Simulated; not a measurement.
Records of electronic-structure calculations.

### Polarisability and absorbance of two-dimensional Li2H2Pd (model structure)

The cell holds 5 atoms: 1 Pd, 2 Li and 2 H. Its edges and angles: a = 3.092 Å, b = 4.368 Å, c = 18.390 Å, α = 90.0°, β = 90.0°, γ = 44.9°. All Pt replaced by Pd in a single layer of Li2H2Pt. Vacuum lies along c.

- method: DFT, PBE, plane-wave PAW, default files, scalar-relativistic, independent-particle optical response without local fields (and 2 further levels or steps)
- program: unnamed code
- settings of one run: response mesh 22×22×1, line width 0.15 eV, carrier damping 0.03 eV, cutoff 420 eV, Fermi-Dirac occupations, smearing width 0.05 eV, geometry relaxed
- cost: 3 runs, 61 s in all on 4 threads of Intel Xeon Platinum 8488C (Sapphire Rapids), shared host (the runs of this entry)
- notes: Values taken over the cell’s volume include its vacuum. The program’s warnings: optics band completion and optics on partly filled bands. The Fermi-Dirac width of 0.05 eV acts as an electron temperature of 580 K in the carriers’ term. The carriers’ damping of 0.03 eV is typed, not computed; it shapes the response at the lowest energies.
- gap on the path: 0 eV
- strongest absorbance peak: 7.41 eV
- peak absorbance: 10.9 %

At this level (PBE, independent particles) the Li2H2Pd sheet is metallic or nearly so and absorbs 1.7 % of green light at normal incidence. In the base run the highest peak of the absorbance, the carriers’ rise at the lowest energies apart, is 10.9 % of normally incident light, at 7.41 eV (E ∥ x, up to 20 eV).

[Hosts, paths, dates, database ids (printed as entryN), source tags and the programs' standing remarks are cut or masked in the printed files.]
